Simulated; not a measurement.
# The gap of ZrO2 (P4_2/nmc): a ladder of methods and an error budget

Wanted: the gap of ZrO2 (P4_2/nmc) by functionals, hybrids and G0W0, carried to the basis limit, with what remains uncertain.

Calculated with an electronic-structure code; density functionals, hybrids, G0W0, plane waves, PAW.

Most raw output is cut from this account.

In doubt: masses and optical values from hybrid runs of this build are listed as unsure (step 13), which bears on the screening that GW takes from such a start.

## 1. Starting point

Symmetry: P4_2/nmc, No. 137, tetragonal system. The conventional cell has a = 3.596 Å, b = 3.596 Å, c = 5.177 Å, α = 90.00°, β = 90.00°, γ = 90.00°. Zr has 8 O at 2.08 to 2.37 Å nearest. O has 4 Zr at 2.08 to 2.37 Å nearest. Farther neighbours and most contacts between anions are not listed.

The cell and positions come from the Crystallography Open Database and are kept as given unless a step says otherwise. This is not the form that ZrO2 usually takes at ambient conditions.

## 2. PBE bands

The cheap functional maps the bands first; the places of the edges decide which points the dearer methods must see.

This step: DFT, PBE, plane waves, PAW; PAW set soft_1.

Input file input.yaml:

```yaml
crystal:
  lattice:
    - [3.5961, 0.0, 0.0]
    - [0.0, 3.5961, 0.0]
    - [0.0, 0.0, 5.177]
  atoms:
    - { symbol: Zr, position: [0.0, 0.0, 0.0] }
    - { symbol: Zr, position: [0.5, 0.5, 0.5] }
    - { symbol: O, position: [0.0, 0.5, 0.203] }
    - { symbol: O, position: [0.0, 0.5, 0.703] }
    - { symbol: O, position: [0.5, 0.0, 0.297] }
    - { symbol: O, position: [0.5, 0.0, 0.797] }
kpoints:
  mp_grid: { grid: [6, 6, 4] }
  band_path:
    path:
      - [[0.0, 0.0, 0.0], [0.0, 0.5, 0.0], [0.5, 0.5, 0.0], [0.0, 0.0, 0.0], [0.0, 0.0, 0.5], [0.0, 0.5, 0.5], [0.5, 0.5, 0.5], [0.0, 0.0, 0.5]]
      - [[0.0, 0.5, 0.0], [0.0, 0.5, 0.5]]
      - [[0.5, 0.5, 0.0], [0.5, 0.5, 0.5]]
    npoints: 10
hamiltonian:
  xc: pbe
  pseudopotentials: { kind: paw, paw: { folder: soft_1 } }
scf:
  occupations: { method: fermi_dirac, width: 0.02 }
  n_extra_bands: 6
output:
  eigenvalues: true
  forces: true
  stress: true
  write_density: true
  write_potential: true
  elf: true
  volumetric_format: npy
```

Command:

```console
dft run input.yaml --threads 3 --pin off --max-ram 92160MiB --backend cuda --events-out ev --progress --plain --runs-dir out --devices 1 --max-vram 13GiB
```

The job ended after 8.2 s (1 × NVIDIA H100 80GB HBM3 (shared by 6 runs) with 3 threads of AMD EPYC 7R13 (Zen 3), shared host; peak memory 0.93 GiB; 6.9 s of CPU time).

Numbers from this step:

```yaml
pressure: 5.241 GPa
filled_bands: 24
gap: 4.019 eV
valence_top_at: k = (0.200, 0.200, 0.000)
conduction_bottom_at: Γ
least_direct_gap: 4.135 eV
```

The gap is indirect, with the least direct gap 0.12 eV higher. The pressure of 5 GPa says that this functional would expand the cell; it is kept.

Electronic bands along the path, in eV, zero at the top of the highest nominally filled band:

```csv
point,band 21,band 22,band 23,band 24,band 25,band 26,band 27,band 28
Γ,-0.54,-0.12,-0.12,-0.12,4.02,4.54,5.13,5.27
halfway,-1.04,-0.71,-0.21,-0.03,4.71,4.81,4.83,5.33
X,-1.44,-1.44,-0.11,-0.11,4.44,4.44,5.38,5.38
halfway,-0.71,-0.71,-0.32,-0.32,4.89,4.89,5.19,5.19
M,-0.86,-0.86,-0.29,-0.29,5.13,5.13,5.33,5.33
halfway,-0.97,-0.23,-0.20,-0.01,4.82,5.08,5.14,5.19
Γ,-0.54,-0.12,-0.12,-0.12,4.02,4.54,5.13,5.27
halfway,-0.82,-0.82,-0.07,-0.07,4.18,4.77,5.05,5.20
Z,-0.50,-0.50,-0.03,-0.03,4.59,4.59,5.16,5.16
halfway,-1.24,-0.85,-0.75,-0.43,4.55,4.81,5.01,5.20
R,-1.28,-1.28,-0.90,-0.90,4.56,4.56,4.82,4.82
halfway,-0.98,-0.98,-0.75,-0.75,4.92,4.92,5.16,5.16
A,-1.39,-1.39,-0.04,-0.04,5.17,5.17,5.58,5.58
halfway,-1.32,-1.32,-0.44,-0.44,4.73,4.73,5.34,5.34
Z,-0.50,-0.50,-0.03,-0.03,4.59,4.59,5.16,5.16
jump to X,-1.44,-1.44,-0.11,-0.11,4.44,4.44,5.38,5.38
halfway,-1.64,-1.64,-0.48,-0.48,4.51,4.51,5.10,5.10
R,-1.28,-1.28,-0.90,-0.90,4.56,4.56,4.82,4.82
jump to M,-0.86,-0.86,-0.29,-0.29,5.13,5.13,5.33,5.33
halfway,-1.16,-1.16,-0.13,-0.13,5.15,5.15,5.46,5.46
A,-1.39,-1.39,-0.04,-0.04,5.17,5.17,5.58,5.58
```

Valence density in the ac plane at fractional y = 0.000, with atoms of Zr and O within 0.2 Å of it. It is the smooth field of the valence electrons, not physical close to the nuclei.

Ten even steps from '0' (0.0 e/Å³) to '9' (8.1 e/Å³), each cell a mean:
```
44310000000234
43210122210123
21101256421011
00001389731000
00001368520000
00000134310000
00000011100000
00000000000000
00000000000000
00000000000000
00000000000000
00000122210000
00000256420000
00001379730000
00001368520000
00000134310000
11000011100001
43200000000123
54310000000135
45410000000244
```
Columns run along a (3.6 Å), rows up along c (5.2 Å). Atoms in or near the plane, at fractional coordinates: Zr at (0.00, 0.00), O at (0.50, 0.30), O at (0.50, 0.80).

ELF in the ac plane at fractional y = 0.000, with atoms of Zr and O within 0.2 Å of it. It is the smooth field of the valence electrons, not physical close to the nuclei.

Ten even steps from '_' (0.01) to '@' (0.82), each cell a mean:
```
==##@@**::++##%%##==--##%%**
%%@@##====%%@@@@@@%%==++%%@@
%%##==--##@@%%##@@@@**--++%%
--::..==@@@@**--##@@%%--..::
____..++@@@@##**%%@@%%--____
____..==%%@@@@@@@@@@##--____
______::++%%@@@@@@##++..____
________::--======--..______
__________........__________
________..::::::::::..______
______--++##%%%%%%##++::____
____..++%%@@@@@@@@@@##==..__
____::**@@@@%%##%%@@%%++::__
____::**@@@@**--##@@@@++..__
____..++@@@@##**%%@@%%==..__
::....::##@@@@@@@@@@**::..::
####==::--##@@@@@@##::::++##
@@@@@@==..::======::..**@@@@
++%%@@##..__......__::%%@@##
..++@@##::..::::::..--%%@@==
```
Columns run along a (3.6 Å), rows up along c (5.2 Å). Atoms in or near the plane, at fractional coordinates: Zr at (0.00, 0.00), O at (0.50, 0.30), O at (0.50, 0.80).

## 3. LDA

Another semilocal functional, at almost no cost, to see the spread among them.

This step: DFT, LDA, plane waves, PAW; PAW set soft_1.

Input file input.yaml:

```yaml
crystal:
  lattice:
    - [3.5961, 0.0, 0.0]
    - [0.0, 3.5961, 0.0]
    - [0.0, 0.0, 5.177]
  atoms:
    - { symbol: Zr, position: [0.0, 0.0, 0.0] }
    - { symbol: Zr, position: [0.5, 0.5, 0.5] }
    - { symbol: O, position: [0.0, 0.5, 0.203] }
    - { symbol: O, position: [0.0, 0.5, 0.703] }
    - { symbol: O, position: [0.5, 0.0, 0.297] }
    - { symbol: O, position: [0.5, 0.0, 0.797] }
kpoints:
  mp_grid: { grid: [6, 6, 4] }
  band_path:
    path:
      - [0.0, 0.0, 0.0]
      - [0.0, 0.5, 0.0]
      - [0.5, 0.5, 0.0]
      - [0.0, 0.0, 0.5]
      - [0.0, 0.5, 0.5]
      - [0.5, 0.5, 0.5]
      - [0.2, 0.2, 0.0]
    npoints: 1
hamiltonian:
  xc: lda
  pseudopotentials: { kind: paw, paw: { folder: soft_1 }, xc_functional: pbe }
scf:
  occupations: { method: fixed }
  n_extra_bands: 6
output:
  eigenvalues: true
  forces: true
  stress: true
```

The job ended after 5.1 s (1 × NVIDIA H100 80GB HBM3 (shared by 6 runs) with 3 threads; peak memory 0.91 GiB).

This step gave:

```
pressure             : -7.536 GPa
gap                  : 3.913 eV
valence top at       : k = (0.200, 0.200, 0.000)
conduction bottom at : Γ
least direct gap     : 4.029 eV
```

The gap stands −0.11 eV against PBE.

## 4. PBE+SOC

The many-body steps leave out spin-orbit coupling, so its effect is taken from a two-component run, with twice the bands.

This step: DFT, PBE with spin-orbit coupling, plane waves, PAW; PAW set soft_1.

input.yaml, as its differences from that of step 3:

```diff
@@ -25,7 +25,10 @@
 hamiltonian:
-  xc: lda
-  pseudopotentials: { kind: paw, paw: { folder: soft_1 }, xc_functional: pbe }
+  xc: pbe
+  pseudopotentials: { kind: paw_fr, paw: { folder: soft_1 } }
 scf:
   occupations: { method: fixed }
-  n_extra_bands: 6
+  n_extra_bands: 12
+magnetization:
+  noncollinear: true
+  spin_orbit: true
 output:
```

Elapsed: 20 s, on 1 × NVIDIA H100 80GB HBM3 (shared by 6 runs) with 3 threads; peak memory 0.92 GiB; 6.3 s of CPU time.

Numbers from this step:

| Property | Result |
| --- | --- |
| pressure | 5.231 GPa |
| gap | 4.018 eV |
| valence top at | k = (0.200, 0.200, 0.000) |
| conduction bottom at | Γ |
| least direct gap | 4.120 eV |

The gap is that of PBE.

## 5. HSE06

The screened hybrid is the usual rung above semilocal functionals: a quarter of exact exchange, cut off beyond a few ångström.

This step: DFT, HSE06, plane waves, PAW; PAW set soft_1.

input.yaml, as its differences from that of step 4:

```diff
@@ -13,3 +13,3 @@
 kpoints:
-  mp_grid: { grid: [6, 6, 4] }
+  mp_grid: { grid: [4, 4, 4] }
   band_path:
@@ -25,13 +25,8 @@
 hamiltonian:
-  xc: pbe
-  pseudopotentials: { kind: paw_fr, paw: { folder: soft_1 } }
+  xc: hse06
+  pseudopotentials: { kind: paw, paw: { folder: soft_1 } }
 scf:
   occupations: { method: fixed }
-  n_extra_bands: 12
-magnetization:
-  noncollinear: true
-  spin_orbit: true
+  n_extra_bands: 6
 output:
   eigenvalues: true
-  forces: true
-  stress: true
```

It took 25 s on 1 × NVIDIA H100 80GB HBM3 (shared by 6 runs) with 3 threads; peak memory 1.3 GiB; 21 s of CPU time.

This step gave:

```yaml
gap: 5.681 eV
valence_top_at: Z
conduction_bottom_at: Γ
least_direct_gap: 5.775 eV
```

The gap stands +1.66 eV against PBE, and the valence top moves to (0.000, 0.000, 0.500).

## 6. PBE0

PBE0 keeps its quarter of exact exchange at all distances, which suits crystals with ε∞ near 4 best.

This step: DFT, PBE0, plane waves, PAW; PAW set soft_1.

input.yaml, as its differences from that of step 5:

```diff
@@ -25,3 +25,3 @@
 hamiltonian:
-  xc: hse06
+  xc: pbe0
   pseudopotentials: { kind: paw, paw: { folder: soft_1 } }
```

Elapsed: 17 s, on 1 × NVIDIA H100 80GB HBM3 (shared by 6 runs) with 3 threads; peak memory 1.3 GiB.

This step gave:

- gap: 6.441 eV
- valence top at: A
- conduction bottom at: Γ
- least direct gap: 6.534 eV

The gap stands +2.42 eV against PBE, and the valence top moves to (0.500, 0.500, 0.500).

## 7. DDH-PBE0

Here the share of exact exchange is set once to one over ε∞ of the semilocal ground state, the screening that GW applies at long range.

This step: DFT, dielectric-dependent PBE0 (fraction 1/eps_inf of PBE), plane waves, PAW; PAW set soft_1.

input.yaml, as its differences from that of step 6:

```diff
@@ -12,2 +12,3 @@
     - { symbol: O, position: [0.5, 0.0, 0.797] }
+  host: atoms
 kpoints:
@@ -25,3 +26,6 @@
 hamiltonian:
-  xc: pbe0
+  xc:
+    exchange: pbe
+    correlation: pbe
+    exx: { coeff: inverse_dielectric }
   pseudopotentials: { kind: paw, paw: { folder: soft_1 } }
```

Elapsed: 28 s, on 1 × NVIDIA H100 80GB HBM3 (shared by 6 runs) with 3 threads; peak memory 1.3 GiB; 32 s of CPU time.

This step gave:

```
gap                     : 5.751 eV
valence top at          : k = (0.200, 0.200, 0.000)
conduction bottom at    : Γ
least direct gap        : 5.848 eV
exact-exchange fraction : 0.1805
```

The gap stands +1.73 eV against PBE; the share of exchange is 0.180, one over an ε∞ of 5.5.

## 8. Dielectric tensor

ε∞ sets how strongly the crystal screens. Perturbation theory gives it with local fields and without a sum over empty bands.

This step: dielectric response by perturbation theory, PBE, plane waves, PAW; PAW set soft_1.

Input file input.yaml:

```yaml
crystal:
  lattice:
    - [3.5961, 0.0, 0.0]
    - [0.0, 3.5961, 0.0]
    - [0.0, 0.0, 5.177]
  atoms:
    - { symbol: Zr, position: [0.0, 0.0, 0.0] }
    - { symbol: Zr, position: [0.5, 0.5, 0.5] }
    - { symbol: O, position: [0.0, 0.5, 0.203] }
    - { symbol: O, position: [0.0, 0.5, 0.703] }
    - { symbol: O, position: [0.5, 0.0, 0.297] }
    - { symbol: O, position: [0.5, 0.0, 0.797] }
kpoints:
  mp_grid: { grid: [6, 6, 4] }
hamiltonian:
  xc: pbe
  pseudopotentials: { kind: paw, paw: { folder: soft_1 } }
scf:
  occupations: { method: fixed }
dielectric: {}
```

Elapsed: 23 s, on 1 × NVIDIA H100 80GB HBM3 (shared by 6 runs) with 3 threads; peak memory 1.4 GiB.

Numbers from this step:

```yaml
stated_error_of_eps_infinity: 0.017
```

One over ε∞ averages 0.18, somewhat under the quarter of exact exchange in PBE0.

High-frequency dielectric tensor:

```
5.74 0.00 0.00
0.00 5.74 0.00
0.00 0.00 5.15
```

## 9. G0W0, 6×6×4 mesh, 87 empty bands, screening to 69 eV, PAW set soft_1 files

G0W0 replaces the xc potential by the self-energy, built once from these orbitals. Only a window of levels is corrected, while the sums run over the empty bands that the input names. This step takes PAW set soft_1 files.

This step: G0W0 on PBE, plane waves, PAW; PAW set soft_1.

input.yaml, as its differences from that of step 8:

```diff
@@ -19,2 +19,7 @@
   occupations: { method: fixed }
-dielectric: {}
+gw:
+  n_empty_bands: 87
+  ecut_chi: 69
+  qp_bands: [v2, c2]
+  qp_kpoints: band_edges
+  screening: { model: contour_deformation }
```

Wall time 39 s (1 × NVIDIA H100 80GB HBM3 (shared by 6 runs) with 3 threads); peak memory 1.2 GiB.

Numbers from this step:

| Property | Result |
| --- | --- |
| bands summed | 111 |
| RPA ε∞ on this mesh (eigenvalues) | 4.994, 5.561, 5.561 |
| plane waves in the screening matrix | 99 |
| G0W0 gap on the mesh | 5.464 eV |
| k of the valence top | -0.5, -0.5, -0.5 |
| k of the conduction bottom | 0, 0, 0 |
| starting gap on the mesh | 4.034 eV |
| least direct G0W0 gap on the computed points | 5.583 eV |

The gap on the mesh goes from 4.03 eV to 5.46 eV, a correction of +1.43 eV, though a band edge has moved to another state.

## 10. G0W0, 6×6×4 mesh, 246 empty bands, screening to 138 eV, PAW set soft_1 files

Another rung: the empty bands reach about as high as the screening cutoff, so the two stay in balance.

input.yaml, as its differences from that of step 9:

```diff
@@ -20,4 +20,4 @@
 gw:
-  n_empty_bands: 87
-  ecut_chi: 69
+  n_empty_bands: 246
+  ecut_chi: 138
   qp_bands: [v2, c2]
```

The job ended after 44 s (1 × NVIDIA H100 80GB HBM3 (shared by 6 runs) with 3 threads; peak memory 1.5 GiB; 63 s of CPU time).

Numbers from this step:

| Property | Result |
| --- | --- |
| bands summed | 270 |
| RPA ε∞ on this mesh (eigenvalues) | 4.947, 5.511, 5.511 |
| plane waves in the screening matrix | 237 |
| G0W0 gap on the mesh | 5.503 eV |
| k of the valence top | 0.1667, 0.1667, 0 |
| k of the conduction bottom | 0, 0, 0 |
| starting gap on the mesh | 4.034 eV |
| least direct G0W0 gap on the computed points | 5.614 eV |

Against the run with 6×6×4 mesh, 87 empty bands, screening to 69 eV, PAW set soft_1 files, the gap moves by +0.04 eV.

## 11. G0W0, 6×6×4 mesh, 530 empty bands, screening to 230 eV, PAW set soft_1 files

input.yaml, as its differences from that of step 10:

```diff
@@ -20,4 +20,4 @@
 gw:
-  n_empty_bands: 246
-  ecut_chi: 138
+  n_empty_bands: 530
+  ecut_chi: 230.0
   qp_bands: [v2, c2]
```

Wall time 1.9 min (1 × NVIDIA H100 80GB HBM3 (shared by 6 runs) with 3 threads); peak memory 2.6 GiB.

Numbers from this step:

```
bands summed                                 : 554
RPA ε∞ on this mesh (eigenvalues)            : 4.927, 5.489, 5.489
plane waves in the screening matrix          : 521
q-points in the mesh                         : 144
G0W0 gap on the mesh                         : 5.593 eV
k of the valence top                         : 0.1667, 0.1667, 0
k of the conduction bottom                   : 0, 0, 0
starting gap on the mesh                     : 4.034 eV
Z at the valence top                         : 0.7546
Z at the conduction bottom                   : 0.8028
least direct G0W0 gap on the computed points : 5.701 eV
```

Against the run with 6×6×4 mesh, 246 empty bands, screening to 138 eV, PAW set soft_1 files, the gap moves by +0.09 eV.

Limits: finite bands, cutoff and mesh; no spin-orbit coupling. v1 is the top filled band, c1 the lowest empty one. The levels before and after the correction (eV, zero at the valence-band top of each column):

```csv
,conduction bottom,valence top
Kohn-Sham,4.03,0.00
G0W0,5.59,0.00
```

```csv
,level,occupation,energy (eV)
Kohn-Sham,Γ v2,2,-0.102
Kohn-Sham,Γ v1,2,-0.101
Kohn-Sham,Γ c1,0,4.034
Kohn-Sham,Γ c2,0,4.555
Kohn-Sham,(0.167 0.167 0) v2,2,-0.120
Kohn-Sham,(0.167 0.167 0) v1,2,0.000
Kohn-Sham,(0.167 0.167 0) c1,0,4.665
Kohn-Sham,(0.167 0.167 0) c2,0,4.902
G0W0,Γ v2,2,-0.113
G0W0,Γ v1,2,-0.108
G0W0,Γ c1,0,5.593
G0W0,Γ c2,0,6.032
G0W0,(0.167 0.167 0) v2,2,-0.129
G0W0,(0.167 0.167 0) v1,2,0.000
G0W0,(0.167 0.167 0) c1,0,6.263
G0W0,(0.167 0.167 0) c2,0,6.447
```

The parts of the quasiparticle energy at the two band edges (eV; QP = start + Σx + Σc − Vxc):

```csv
run,edge,start,Σx,Σc,Vxc,Z,QP
111 bands,valence top,11.23,-26.18,4.79,-21.26,0.77,11.10
111 bands,conduction bottom,15.29,-10.60,-5.08,-16.95,0.81,16.56
270 bands,valence top,11.25,-26.44,4.58,-21.34,0.76,10.73
270 bands,conduction bottom,15.29,-10.60,-5.40,-16.95,0.80,16.24
554 bands,valence top,11.25,-26.44,4.35,-21.34,0.75,10.50
554 bands,conduction bottom,15.29,-10.60,-5.54,-16.95,0.80,16.10
```

 Where G0W0 reorders the edges (111 bands), the two states listed lie further apart at the start than the starting gap.

## 12. G0W0@PBE, 4×4×2 mesh, 246 empty bands, screening to 138 eV, PAW set soft_1 files

A second mesh at equal bands and cutoff isolates the sampling error. Bands and cutoff differ from the step before, so it is read against an earlier run that matches them.

input.yaml, as its differences from that of step 11:

```diff
@@ -13,3 +13,3 @@
 kpoints:
-  mp_grid: { grid: [6, 6, 4] }
+  mp_grid: { grid: [4, 4, 2] }
 hamiltonian:
@@ -20,4 +20,4 @@
 gw:
-  n_empty_bands: 530
-  ecut_chi: 230.0
+  n_empty_bands: 246
+  ecut_chi: 138
   qp_bands: [v2, c2]
```

The job ended after 17 s (1 × NVIDIA H100 80GB HBM3 (shared by 6 runs) with 3 threads; peak memory 1.2 GiB; 17 s of CPU time).

Numbers from this step:

```yaml
bands_summed: 270
rpa_eps_infinity_on_this_mesh_eigenvalues: 5.195, 5.514, 5.514
plane_waves_in_the_screening_matrix: 237
g0w0_gap_on_the_mesh: 5.491 eV
k_of_the_valence_top: -0.5, -0.5, -0.5
k_of_the_conduction_bottom: 0, 0, 0
starting_gap_on_the_mesh: 4.026 eV
least_direct_g0w0_gap_on_the_computed_points: 5.611 eV
```

Against the run with 6×6×4 mesh, 246 empty bands, screening to 138 eV, PAW set soft_1 files, the gap moves by −0.012 eV. A band edge is found at another k point on this mesh.

## 13. G0W0@HSE06, 6×6×4 mesh, 246 empty bands, screening to 138 eV, PAW set soft_1 files

The same correction from a different start measures what one shot leaves open.

This step: G0W0 on HSE06, plane waves, PAW; PAW set soft_1.

input.yaml, as its differences from that of step 12:

```diff
@@ -13,5 +13,5 @@
 kpoints:
-  mp_grid: { grid: [4, 4, 2] }
+  mp_grid: { grid: [6, 6, 4] }
 hamiltonian:
-  xc: pbe
+  xc: hse06
   pseudopotentials: { kind: paw, paw: { folder: soft_1 } }
```

Elapsed: 72 s, on 1 × NVIDIA H100 80GB HBM3 (shared by 6 runs) with 3 threads; peak memory 2 GiB; 95 s of CPU time.

Numbers from this step:

```
bands summed                                 : 270
RPA ε∞ on this mesh (eigenvalues)            : 3.969, 4.309, 4.309
plane waves in the screening matrix          : 237
G0W0 gap on the mesh                         : 6.100 eV
k of the valence top                         : -0.5, -0.5, -0.5
k of the conduction bottom                   : 0, 0, 0
starting gap on the mesh                     : 5.680 eV
least direct G0W0 gap on the computed points : 6.228 eV
```

Against the run with 6×6×4 mesh, 246 empty bands, screening to 138 eV, PAW set soft_1 files on PBE, the gap moves by +0.60 eV, while the start moved by +1.65 eV.

[end of part 1 of 2]

[Paths, hosts, dates, memory and timing lines, banners, echoed tables and standing remarks are left out of the program output.]

[Logs are printed without paths, hosts, clocks, repeated set-up lines and the standing remarks that a program may print on its own settings, such as how far it seeks lower states.]

[Runs of the session that timed out or met a known fault of the program may be left out.]

[Cells called generated may have been cut or substituted from an entry of the Crystallography Open Database or the Materials Project.]

[Hosts, paths, dates, database ids (printed as entryN), source tags and the programs' standing remarks are cut or masked in the printed files.]
